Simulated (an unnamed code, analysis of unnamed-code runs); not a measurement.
**SrClF (P4/nmm): the host for defect calculations**

Aim: the runs on the perfect crystal SrClF (P4/nmm) that a defect calculation needs first.

Calculated with the unnamed code; plane-wave PAW DFT, LDA; single point of the host's primitive cell on a dense mesh, in the first sound run; inputs show where later runs differ.

Report form: the programs' logs are mostly left out.

## 1. The starting structure

It takes space group P4/nmm (No. 129, tetragonal). The conventional cell has a = 4.018 Å, b = 4.018 Å, c = 6.798 Å, α = 90.00°, β = 90.00°, γ = 90.00°. Nearest to Sr lie 4 F at 2.43 Å and 6 Cl at 3.00 to 3.79 Å. Cl has 6 Sr at 3.00 to 3.79 Å nearest. Nearest to F lie 4 Sr at 2.43 Å. Farther neighbours and most contacts between anions are not listed.

## 2. Primitive cell on a dense mesh

A dense mesh gives the host's converged energy, against which the supercell's sampling is tested.

dense/input.yaml reads:

```yaml
crystal:
  lattice:
    - [4.0181288922, 0.0, 0.0]
    - [0.0, 4.0181288922, 0.0]
    - [0.0, 0.0, 6.7982137838]
  atoms:
    - { symbol: Sr, position: [0.0, 0.5, 0.7980587534] }
    - { symbol: Sr, position: [0.5, 0.0, 0.2019412466] }
    - { symbol: Cl, position: [0.5, 0.0, 0.643895258] }
    - { symbol: Cl, position: [0.0, 0.5, 0.356104742] }
    - { symbol: F, position: [0.5, 0.5, 0.0] }
    - { symbol: F, position: [0.0, 0.0, 0.0] }
basis:
  ecutwfc: 420
  xc_grid: 2
hamiltonian:
  xc: lda
kpoints:
  mp_grid: { grid: [7, 7, 4] }
scf:
  occupations: { method: fermi_dirac, width: 0.01 }
  max_iter: 80
```

The run is started by

```
> dft run input.yaml --threads 4 --pin off --max-ram 7536MiB --backend cpu --events-out ev --progress --plain --runs-dir out
```

It took 1.8 s on 4 threads of AMD EPYC 9R14 (Zen 4), shared host; peak memory 0.47 GiB.

## 3. Self-consistent run

This step: plane-wave PAW DFT, LDA; single point of the defect-free supercell, a test of its k-points (unnamed code).

System of this step: SrClF (P4/nmm). The structure is tetragonal, space group P4/nmm (No. 129). The conventional cell has a = 4.018 Å, b = 4.018 Å, c = 6.798 Å, α = 90.00°, β = 90.00°, γ = 90.00°. Nearest to Sr lie 4 F at 2.43 Å and 6 Cl at 3.00 to 3.79 Å. Nearest to Cl lie 6 Sr at 3.00 to 3.79 Å. F has 4 Sr at 2.43 Å nearest. Farther neighbours and most contacts between anions are not listed.

pristine.sampling/input.yaml reads:

```yaml
crystal:
  lattice:
    - [-4.0181288922, 4.0181288922, 6.7982137838]
    - [4.0181288922, -4.0181288922, 6.7982137838]
    - [4.0181288922, 4.0181288922, -6.7982137838]
  atoms:
    - { symbol: Sr, position: [0.1490293767, 0.3990293767, 0.75] }
    - { symbol: Sr, position: [0.1490293767, 0.8990293767, 0.25] }
    - { symbol: Sr, position: [0.6490293767, 0.3990293767, 0.25] }
    - { symbol: Sr, position: [0.6490293767, 0.8990293767, 0.75] }
    - { symbol: Sr, position: [0.1009706233, 0.3509706233, 0.25] }
    - { symbol: Sr, position: [0.1009706233, 0.8509706233, 0.75] }
    - { symbol: Sr, position: [0.6009706233, 0.3509706233, 0.75] }
    - { symbol: Sr, position: [0.6009706233, 0.8509706233, 0.25] }
    - { symbol: Cl, position: [0.321947629, 0.071947629, 0.75] }
    - { symbol: Cl, position: [0.321947629, 0.571947629, 0.25] }
    - { symbol: Cl, position: [0.821947629, 0.071947629, 0.25] }
    - { symbol: Cl, position: [0.821947629, 0.571947629, 0.75] }
    - { symbol: Cl, position: [0.428052371, 0.178052371, 0.25] }
    - { symbol: Cl, position: [0.428052371, 0.678052371, 0.75] }
    - { symbol: Cl, position: [0.928052371, 0.178052371, 0.75] }
    - { symbol: Cl, position: [0.928052371, 0.678052371, 0.25] }
    - { symbol: F, position: [0.25, 0.25, 0.5] }
    - { symbol: F, position: [0.25, 0.75, 0.0] }
    - { symbol: F, position: [0.75, 0.25, 0.0] }
    - { symbol: F, position: [0.75, 0.75, 0.5] }
    - { symbol: F, position: [0.0, 0.0, 0.0] }
    - { symbol: F, position: [0.0, 0.5, 0.5] }
    - { symbol: F, position: [0.5, 0.0, 0.5] }
    - { symbol: F, position: [0.5, 0.5, 0.0] }
basis:
  ecutwfc: 420
  xc_grid: 2
hamiltonian:
  xc: lda
kpoints:
  mp_grid: { grid: [1, 1, 1] }
scf:
  occupations: { method: fermi_dirac, width: 0.01 }
  max_iter: 80
```

Run time: 0.88 s. Hardware: 4 threads; peak memory 0.52 GiB.

Numbers from this step:

```
energy over dense mesh : 0.02481 eV/atom
```

## 4. Defect free supercell relaxed from its symmetric sites

This cell, the one that will hold the defects, is built from the relaxed host. Its coarser k-points can move the atoms a little, so it is relaxed from the symmetric sites, as the reference for the test of stability.

This step: plane-wave PAW DFT, LDA; relaxation of the defect-free supercell from its symmetric sites (unnamed code).

pristine.symmetric/input.yaml, as its differences from pristine.sampling/input.yaml of step 3:

```diff
@@ -40 +40,12 @@
   max_iter: 80
+output:
+  forces: true
+relax:
+  f_tol: 0.01
+  max_steps: 60
+  escape_saddle: false
+checkpoint:
+  write: "../pristine.symmetric.run"
+  compress: false
+  write_wavefunctions: false
+  write_every: 100000
```

It took 1.6 s on 4 threads; peak memory 0.56 GiB.

The steps of the relaxation:

| step | energy less that of the first step (eV) | largest force component (eV/Å) |
| --- | --- | --- |
| 1 | 0.0000 | 0.0191 |
| 2 | -0.0004 | 0.0070 |

Forces are held to the 64 operations that the run works with; a distortion that breaks them can't arise in this run.

Final coordinates:

```xyz
24
Lattice="-4.0181 4.0181 6.7982 4.0181 -4.0181 6.7982 4.0181 4.0181 -6.7982" Properties=species:S:1:pos:R:3 pbc="T T T"
Sr    4.0181    2.0091   -1.3756
Sr    4.0181   -2.0091    5.4226
Sr    0.0000    2.0091    5.4226
Sr    4.0181    2.0091    5.4226
Sr    2.0091    0.0000    1.3756
Sr    6.0272    0.0000    1.3756
Sr    2.0091    4.0181    1.3756
Sr    2.0091    0.0000    8.1738
Cl    2.0091    4.0181   -2.4270
Cl    2.0091    0.0000    4.3712
Cl   -2.0091    4.0181    4.3712
Cl    2.0091    4.0181    4.3712
Cl    0.0000    2.0091    2.4270
Cl    4.0181    2.0091    2.4270
Cl    0.0000    6.0272    2.4270
Cl    0.0000    2.0091    9.2252
F     2.0091    2.0091    0.0000
F     2.0091   -2.0091    6.7982
F    -2.0091    2.0091    6.7982
F     2.0091    2.0091    6.7982
F     0.0000    0.0000    0.0000
F     4.0181    0.0000    0.0000
F     0.0000    4.0181    0.0000
F     0.0000    0.0000    6.7982
```

## 5. Defect free supercell relaxed from displaced atoms

This step: plane-wave PAW DFT, LDA; relaxation of the defect-free supercell from random displacements, a test of the host's stability (unnamed code).

pristine.rattled/input.yaml, as its differences from pristine.symmetric/input.yaml of step 4:

```diff
@@ -44,6 +44,6 @@
   f_tol: 0.01
-  max_steps: 60
-  escape_saddle: false
+  max_steps: 120
+  random_displacement: { amplitude: 0.08, seed: 57 }
 checkpoint:
-  write: "../pristine.symmetric.run"
+  write: "../pristine.rattled.run"
   compress: false
```

Wall time 3.7 s (4 threads); peak memory 0.55 GiB; 12 s of CPU time.

Step by step:

| step | energy less that of the first step (eV) | largest force component (eV/Å) |
| --- | --- | --- |
| 1 | 0.0000 | 0.6444 |
| 2 | -0.1549 | 0.5654 |
| 3 | -0.3214 | 0.0152 |
| 4 | -0.3214 | 0.0150 |
| 5 | -0.3216 | 0.0014 |

The relaxation ends 13 meV an atom lower than the displaced start, with a largest force component of 0.0014 eV/Å.

## 6. What came out

```json
{
  "supercell relaxed in its symmetry less the displaced and relaxed one": "0.000 eV",
  "energy an atom at the zone centre alone less that on the dense mesh": "0.025 eV"
}
```

In words: Step 4: From the first step to the last the energy fell by 0.000 eV, and the largest move was 0.006 Å (Cl15 and 7 other atoms alike). Step 5: The energy fell by 0.322 eV from the randomly displaced start; the atoms end within 0.005 Å of the sites as typed, once the mean shift is taken out. The displaced cell ends within 0.01 eV of the symmetric one relaxed in its symmetry, so no lower structure shows in this supercell. All at zero temperature.

[Logs are printed without paths, hosts, clocks, repeated set-up lines and the standing remarks that a program may print on its own settings, such as how far it seeks lower states.]

[Hosts, paths, dates, database ids (printed as entryN), source tags and the programs' standing remarks are cut or masked in the printed files.]

[Runs of the host that timed out are not shown.]

[For some hosts the program warned that the k-mesh of the response run may be too coarse for force constants and the static dielectric constant; such warnings are not always shown.]
